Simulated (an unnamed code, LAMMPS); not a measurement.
**Glassy 61SiO2-13MgO-11CaO-15ZnO (mol %) (141 atoms) in motion**

How do the atoms of glassy 61SiO2-13MgO-11CaO-15ZnO (mol %) (141 atoms) move, and what local order do they keep?

Method: Kohn-Sham DFT, PBE, PAW (set soft_2), plane waves, in the unnamed code.

### Step 1. The structure

The cell holds 141 atoms: 33 Si, 7 Mg, 6 Ca, 8 Zn and 87 O. Cell: a = 12.464 Å, b = 12.464 Å, c = 12.464 Å, α = 90.0°, β = 90.0°, γ = 90.0°. 141 atoms (33 Si, 7 Mg, 6 Ca, 8 Zn, 87 O) placed at random at 2.71 g/cm³, melted at 4000 K for 10 ps at fixed volume with the Morse and Coulomb pair potential with partial charges (Pedone, Malavasi, Menziani, Cormack and Segre, J. Phys. Chem. B 110, 11780 (2006)). Quenched from 4000 K to 300 K at 50 K/ps and fixed volume, held 10 ps at zero pressure.

Before any run, some limits are plain. The quench rate of 50 K/ps far exceeds what a furnace or splat quench reaches, so expect more defects and frozen-in strain than in a real sample. The network of bonds at the start is that of the classical potential that made the cell. The Brillouin zone is sampled at Γ only, in a cell whose shortest periodic width is 12 Å.

### Step 2. The classical run that made the cell

A classical potential makes the cell.

This step: classical MD, Morse and Coulomb pair potential with partial charges (Pedone, Malavasi, Menziani, Cormack and Segre, J. Phys. Chem. B 110, 11780 (2006)) (LAMMPS 22 Jul 2025 - Update 4).

Input file in.lmp:

```
# melt-quench of Si33Mg7Ca6Zn8O87
units metal
atom_style charge
boundary p p p
region box block 0 12.5796 0 12.5796 0 12.5796
create_box 5 box
mass 1 28.0850   # Si
mass 2 24.3050   # Mg
mass 3 40.0780   # Ca
mass 4 65.3800   # Zn
mass 5 15.9990   # O
create_atoms 1 random 33 428233 NULL overlap 1.5 maxtry 2000
create_atoms 2 random 7 428240 NULL overlap 1.5 maxtry 2000
create_atoms 3 random 6 428247 NULL overlap 1.5 maxtry 2000
create_atoms 4 random 8 428254 NULL overlap 1.5 maxtry 2000
create_atoms 5 random 87 428261 NULL overlap 1.5 maxtry 2000
pair_style hybrid/overlay pedone 5.5 coul/long 8.0
pair_coeff * * coul/long
pair_coeff 1 5 pedone 0.340554 2.006700 2.100000 1   # Si-O
pair_coeff 2 5 pedone 0.038908 2.281000 2.586153 5   # Mg-O
pair_coeff 3 5 pedone 0.030211 2.241334 2.923245 5   # Ca-O
pair_coeff 4 5 pedone 0.001221 3.150679 2.851850 1   # Zn-O
pair_coeff 5 5 pedone 0.042395 1.379316 3.618701 22   # O-O
set type 1 charge 2.4
set type 2 charge 1.2
set type 3 charge 1.2
set type 4 charge 1.2
set type 5 charge -1.2
kspace_style pppm 1.0e-4
neigh_modify delay 0 every 1 check yes
thermo_style custom step time temp pe press density
thermo_modify norm yes
timestep 0.002
thermo 100
# [... 15 lines left out ...]
fix md all nvt temp 4000 300 0.2
run 37000 post no
unfix md
thermo 1666
fix md all npt temp 300 300 0.2 iso 0 0 2
run 5000 post no
unfix md
write_dump all custom glass.dump id type xs ys zs modify sort id
```

Started as:

```sh
$ lmp -in in.lmp -log none -nocite
```

Numbers of over 12 decimals in the logs are rounded to 6 here.

The program printed:

```text
LAMMPS (22 Jul 2025 - Update 4)
Created orthogonal box = (0 0 0) to (12.5796 12.5796 12.5796)
Created 33 atoms
Created 7 atoms
Created 6 atoms
Created 8 atoms
Created 87 atoms
PPPM initialization ...
  G vector (1/distance) = 0.3896435
  grid = 15 15 15
  estimated relative force accuracy = 3.9268827e-05
   Step          Time           Temp          PotEng         Press         Density
         0   0              0             -2.7183515      582246.79      2.7129845
        93   0.186          0             -14.661497     -16946.802      2.7129845
Loop for 93 steps with 141 atoms
Minimization stats:
  Stopping criterion = energy tolerance
  Energy initial, next-to-last, final =
     -2.71835151141499  -14.6601558886256  -14.6614970040527
  Force two-norm initial, final = 363.07776 2.9213403
  Iterations, force evaluations = 93 122
   Step          Time           Temp          PotEng         Press         Density
         0   0              4000          -14.661497      21892.487      2.7129845
       500   1              1973.3046     -14.455158      13933.355      2.7129845
      1000   2              1889.21       -14.462481      1154.917       2.7129845
Loop for 1000 steps with 141 atoms
   Step          Time           Temp          PotEng         Press         Density
      1000   2              1889.21       -14.462481      1154.917       2.7129845
      1666   3.332          4645.6432     -14.068497      26821.883      2.7129845
      2499   4.998          4015.1368     -14.036415      48363.189      2.7129845
      3332   6.664          4248.4324     -14.03819       47949.347      2.7129845
      4165   8.33           3582.2463     -14.097698      37923.554      2.7129845
      4998   9.996          4296.776      -14.077439      26714.884      2.7129845
      5831   11.662         3803.189      -14.12268      -11917.476      2.7129845
[... 1 line left out ...]
Loop for 5000 steps with 141 atoms
   Step          Time           Temp          PotEng         Press         Density
[... 12 lines left out ...]
Loop for 37000 steps with 141 atoms
   Step          Time           Temp          PotEng         Press         Density
[... 1 line left out ...]
     43316   86.632         322.48255     -14.747413      863.11959      2.7726591
     44982   89.964         299.755       -14.749334     -7059.1605      2.7319283
     46648   93.296         306.83811     -14.754316     -5179.0434      2.7589754
     48000   96             304.36128     -14.755891     -2519.8639      2.7889701
Loop for 5000 steps with 141 atoms
```

### Step 3. Single point at the start

The forces at the start show how far the geometry lies from a minimum of this functional.

Input file input.yaml:

```yaml
crystal:
  lattice:
    - [12.4643, 0.0, 0.0]
    - [0.0, 12.4643, 0.0]
    - [0.0, 0.0, 12.4643]
  atoms:
    - { symbol: Si, position: [0.82854, 0.58245, 0.06382] }
    - { symbol: Si, position: [0.27528, 0.22162, 0.3747] }
    - { symbol: Si, position: [0.56083, 0.89459, 0.05101] }
    - { symbol: Si, position: [0.08571, 0.21185, 0.01513] }
    - { symbol: Si, position: [0.04893, 0.32502, 0.40453] }
    - { symbol: Si, position: [0.36864, 0.90017, 0.89366] }
    - { symbol: Si, position: [0.44925, 0.36872, 0.69761] }
    - { symbol: Si, position: [0.52762, 0.07236, 0.20574] }
    - { symbol: Si, position: [0.26036, 0.89462, 0.55035] }
    - { symbol: Si, position: [0.38622, 0.44118, 0.02185] }
    - { symbol: Si, position: [0.74545, 0.65595, 0.84082] }
    - { symbol: Si, position: [0.62467, 0.70289, 0.18507] }
    - { symbol: Si, position: [0.29707, 0.78548, 0.23181] }
    - { symbol: Si, position: [0.65854, 0.28106, 0.57543] }
    - { symbol: Si, position: [0.75792, 0.89868, 0.90945] }
    - { symbol: Si, position: [0.60268, 0.93577, 0.58822] }
    - { symbol: Si, position: [0.45523, 0.78219, 0.69674] }
    - { symbol: Si, position: [0.95063, 0.02052, 0.42099] }
    - { symbol: Si, position: [0.44418, 0.5718, 0.57542] }
    - { symbol: Si, position: [0.5666, 0.48523, 0.27364] }
    - { symbol: Si, position: [0.03326, 0.4749, 0.78036] }
    - { symbol: Si, position: [0.9372, 0.24623, 0.83201] }
    - { symbol: Si, position: [0.11741, 0.5231, 0.26424] }
    - { symbol: Si, position: [0.86473, 0.60296, 0.62822] }
    - { symbol: Si, position: [0.57488, 0.49637, 0.88206] }
    - { symbol: Si, position: [0.68793, 0.5157, 0.49053] }
    - { symbol: Si, position: [0.96571, 0.71704, 0.2183] }
    - { symbol: Si, position: [0.93638, 0.92312, 0.08993] }
    - { symbol: Si, position: [0.19705, 0.99611, 0.32622] }
    - { symbol: Si, position: [0.70554, 0.2789, 0.91874] }
    - { symbol: Si, position: [0.24546, 0.67008, 0.45568] }
    - { symbol: Si, position: [0.66875, 0.28029, 0.16678] }
    [... 103 atom lines left out ...]
    - { symbol: O, position: [0.14614, 0.58734, 0.47986] }
    - { symbol: O, position: [0.85012, 0.06247, 0.35479] }
    - { symbol: O, position: [0.00739, 0.96147, 0.74889] }
    - { symbol: O, position: [0.26184, 0.72703, 0.34085] }
    - { symbol: O, position: [0.18101, 0.13883, 0.05308] }
    - { symbol: O, position: [0.90991, 0.03352, 0.13603] }
kpoints:
  mp_grid: { grid: [1, 1, 1] }
hamiltonian:
  xc: pbe
scf:
  occupations: { method: fixed }
output:
  forces: true
  stress: true
```

Started as:

```sh
$ dft run input.yaml --threads 4 --pin off --max-ram 8192MiB --backend cpu --events-out ev --progress --plain --runs-dir out
```

The program printed:

```text
Engine: dft, aarch64-unknown-linux-gnu
Pseudopotentials: kind: paw
Pseudopotential: Si, paw, valence charge 4, recommended cutoff 420 eV (normal), Si.paw
Pseudopotential: Mg, paw, valence charge 10, recommended cutoff 420 eV (normal), Mg.paw
Pseudopotential: Ca, paw, valence charge 10, recommended cutoff 420 eV (normal), Ca.paw
Pseudopotential: Zn, paw, valence charge 12, recommended cutoff 420 eV (normal), Zn.paw
Pseudopotential: O, paw, valence charge 6, recommended cutoff 420 eV (normal), O.paw
Functional definition: PBE
  parameter kappa = 0.804
  parameter beta = 0.066725
  exchange = pbe_x(kappa = kappa, mu = beta*pi^2/3)
  correlation = pbe_c(beta = beta)
Crystal: 141 atoms, lattice volume = 1936.438 Å³
Basis set: ecut = 420 eV, 37705 PW (Γ), exchange–correlation on 180×180×180 points (8 copies of the dense FFT grid, shifted against one another)
Bands: 581, of which v1, the nominal top of the filled ones, is band 440 counted from 1 (439 counted from 0)
Symmetry: 1 space group operations
Space group: P1 (ITA 1), of the structure as read, at distance tolerance 1.2e-4 Å
k-points: 1
Non-local potential: Si, projectors of the file, l = 0: 2, l = 1: 2, l = 2: 2
Non-local potential: Mg, projectors of the file, l = 0: 3, l = 1: 2, l = 2: 1
Non-local potential: Ca, projectors of the file, l = 0: 3, l = 1: 2, l = 2: 2
Non-local potential: Zn, projectors of the file, l = 0: 2, l = 1: 2, l = 2: 3, l = 3: 1
Non-local potential: O, projectors of the file, l = 0: 2, l = 1: 2, l = 2: 1
PAW form: soft (Blöchl's): semilocal exchange-correlation on the pseudo side does not see the compensation charge
PAW one-centre angular grid: Si, 110 points (default); XC on 64 Gauss nodes
PAW one-centre angular grid: Mg, 110 points (default); XC on 64 Gauss nodes
PAW one-centre angular grid: Ca, 110 points (default); XC on 64 Gauss nodes
PAW one-centre angular grid: Zn, 590 points (default); XC on 64 Gauss nodes
PAW one-centre angular grid: O, 110 points (default); XC on 64 Gauss nodes
Initial density: superposition of atomic densities (neutral atoms: chi_scale 0, normalization atom), corrected by the library's trained network
Initial wavefunctions: pseudopotential atomic-orbital guess
Functional: x = pbe(κ = 0.804, μ = 0.219515), c = pbe(β = 0.066725)
SCF iter   1: F=—  HF=-121405.090531 eV  |F-HF|=—  |Δ(HF+E_count)|=         —  Δρ=2.06e-3  dr2=1.26e-1  ethr=1.77e-3  ⟨swp⟩=5.0  Hψ=1971  notcnv=0  defer=139
preconditioner: auto → Resta (q_TF=auto, 2.392 Å⁻¹)  ε∞=3.4  [insulator: Δε(μ)=2.793 eV  Ē_g=15.641 eV  n_scr=460 (ndim 8)  ℏωp=24.0 eV  f_vac=0.164  ε∞_Penn≈3.4]
SCF iter   2: F=—  HF=-121405.086617 eV  |F-HF|=—  |Δ(HF+E_count)|=   3.91e-3  Δρ=1.08e-3  dr2=3.47e-2  ethr=1.43e-5  ⟨swp⟩=3.0  Hψ=1026  notcnv=0  defer=139
SCF iter   3: F=—  HF=-121405.088047 eV  |F-HF|=—  |Δ(HF+E_count)|=   1.43e-3  Δρ=5.74e-4  dr2=9.61e-3  ethr=3.94e-6  ⟨swp⟩=3.0  Hψ=763  notcnv=0  defer=137
automatic band count: iteration 3 solves 579 bands in place of 581: the levels show a gap, and the empty bands left out lie too high to hold charge; the band table lists the bands solved (type scf.n_extra_bands for more)
SCF iter   4: F=—  HF=-121405.086697 eV  |F-HF|=—  |Δ(HF+E_count)|=   1.35e-3  Δρ=1.92e-4  dr2=9.07e-4  ethr=1.09e-6  ⟨swp⟩=2.0  Hψ=763  notcnv=0  defer=137
SCF iter   5: F=—  HF=-121405.086736 eV  |F-HF|=—  |Δ(HF+E_count)|=   3.82e-5  Δρ=1.35e-4  dr2=3.00e-4  ethr=1.03e-7  ⟨swp⟩=2.0  Hψ=880  notcnv=0  defer=137
SCF iter   6: F=—  HF=-121405.086684 eV  |F-HF|=—  |Δ(HF+E_count)|=   5.16e-5  Δρ=3.83e-5  dr2=2.69e-5  ethr=3.41e-8  ⟨swp⟩=2.0  Hψ=759  notcnv=0  defer=137
SCF iter   7: F=—  HF=-121405.091159 eV  |F-HF|=—  |Δ(HF+E_count)|=   4.48e-3  Δρ=1.82e-5  dr2=6.18e-6  ethr=3.06e-9  ⟨swp⟩=2.0  Hψ=1019  notcnv=0  defer=137
SCF iter   8: F=—  HF=-121405.091162 eV  |F-HF|=—  |Δ(HF+E_count)|=   2.74e-6  Δρ=8.00e-6  dr2=1.28e-6  ethr=7.02e-10  ⟨swp⟩=2.0  Hψ=777  notcnv=0  defer=137
SCF iter   9: F=—  HF=-121405.091163 eV  |F-HF|=—  |Δ(HF+E_count)|=   1.01e-6  Δρ=2.80e-6  dr2=1.62e-7  ethr=1.45e-10  ⟨swp⟩=2.0  Hψ=777  notcnv=0  defer=137
SCF iter  10: F=-121405.091163 eV  HF=-121405.091163 eV  |F-HF|=1.10e-8  |Δ(HF+E_count)|=   1.24e-7  Δρ=1.62e-6  dr2=4.42e-8  ethr=1.14e-11  ⟨swp⟩=4.0  Hψ=1862  notcnv=0
SCF 1 converged in 10 iterations: F = -121405.091163 eV  dr2 = 4.42e-8
  greatest PAW one-centre occupation: 1.000 electrons in one spin orbital (limit 2), on the Mg atom at site 37 (counted from 0), in its partial waves of l = 1
SCF converged after 10 iterations
Free energy (F): -121405.091163 eV
Harris-Foulkes:  -121405.091163 eV  (|F-HF|=1.10e-8)
Internal energy: -121405.091163 eV  (E = F + TS)
E sigma→0 (E₀):  -121405.091163 eV
Fermi energy:    4.264399 eV
--- Per-component energies (eV) ---
  E_band       = -5962.241059
  E_kinetic    = 20262.368908
  E_local      = -81866.946974  (includes V_loc(G=0)·N_el)
  E_nonlocal   = 11000.205329
  E_hartree    = 31640.770620
  E_xc         = -10432.514363
  E_vxc        = -11529.571602  (∫ρ·V_xc dr)
  E_paw        = -52617.132613  (= ΣΔE_a)
  E_vpaw       = -7110.041399  (= ΣTr[D̂ρ^β])
  E_aug_tail   = 0.218789  (compensation charges beyond the density's cutoff)
  E_ewald      = -39392.060858
  E_smearing   = -0.000000  (= −TS)
  E_closure    = -0.000000  (closes the sum)
  Σ components = -121405.091163   (vs F -121405.091163, Δ=0.00e0)
--- Forces (eV/Å), atoms counted from 1 ---
  atom   1  Si    -1.97051562     1.15120799     1.71037816
  atom   2  Si    -2.59446421     0.60179443    -0.10076110
  atom   3  Si    -0.90299530    -1.36324790     0.61487454
  atom   4  Si    -1.13243975     2.60193163     1.47379409
  atom   5  Si    -1.19190072     1.60386472     0.67780721
  atom   6  Si     1.88358336     1.79238089     1.46130862
  atom   7  Si     2.33959295     3.20439007    -1.07284503
  atom   8  Si    -0.93703604     1.05164142     0.93065953
  atom   9  Si     1.73451215    -2.98847316    -1.59932853
  atom  10  Si     1.14877739    -1.17778067     0.73362536
  atom  11  Si     1.44742034    -0.69472951     2.18597234
  atom  12  Si     2.44353453    -3.87891794    -1.08892192
  atom  13  Si     0.39923800     2.12181483     1.42815848
  atom  14  Si    -3.62263504     1.31335880    -0.95841756
[...]
atom 140  O      2.04700823    -1.62312711     0.04847608
  atom 141  O     -0.52994503     1.70427916     1.43846641
  max |Σ_I F_I| component: 6.91e-5 eV/Å
--- Stress (GPa, compression-positive) ---
        4.894156       1.700255       0.459843
        1.700254       4.592814       0.216325
        0.459843       0.216326       4.443425
  P = ⅓ Tr σ = 4.6435 GPa (46.435 kbar)
```

The job ended after 37 s (4 threads of Arm Neoverse V1, shared host; peak memory 2.9 GiB).

Reading the cycles: dr2 is the Hartree energy of the density residual (eV), the measure of convergence; HF is the Harris–Foulkes estimate of the energy, which meets the free energy F at convergence.

Read from the output:

```yaml
free_energy: -121405.0912 eV
free_energy_per_atom: -861.0290 eV/atom
scf_cycles: 10
pressure: 4.643 GPa
r_m_s_force_component: 1.44 eV/Å
longest_force: 6.855 eV/Å
fermi_energy: 4.264 eV
```

The r.m.s. force component of 1.4 eV/Å and the pressure of 4.6 GPa set the starting point.

Neighbours are counted within 2.12 Å (O-Si), 2.38 Å (O-Zn), 2.48 Å (O-Mg), 2.83 Å (O-Ca).

Length of the force by element and coordination:

```
element  coordination  atoms  mean length of the force (eV/Å)  spread  least   most
     Ca           all      6                            0.791   0.367  0.314   1.32
     Ca             4      3                            0.824   0.393  0.353   1.32
     Ca             5      1                             1.12       0   1.12   1.12
     Ca             6      2                            0.578   0.264  0.314  0.842
     Mg           all      7                             1.10   0.660  0.120   2.21
     Mg             3      1                             2.21       0   2.21   2.21
     Mg             4      4                            0.766   0.515  0.120   1.49
     Mg             5      2                             1.21   0.380  0.833   1.59
      O           all     87                             2.03    1.12  0.381   5.32
      O             2     48                             1.98    1.01  0.472   4.82
      O             3     31                             2.01    1.19  0.381   5.32
      O             4      8                             2.39    1.41  0.778   5.02
     Si           all     33                             3.14    1.35  0.861   6.86
     Zn           all      8                            0.841   0.467  0.304   1.60
     Zn             3      1                            0.398       0  0.398  0.398
     Zn             4      7                            0.904   0.466  0.304   1.60
```

[end of part 1 of 3]

[Logs are printed without paths, hosts, clocks, repeated set-up lines and the standing remarks that a program may print on its own settings, such as how far it seeks lower states.]

[Hosts, paths, dates, database ids (printed as entryN), source tags and the programs' standing remarks are cut or masked in the printed files.]
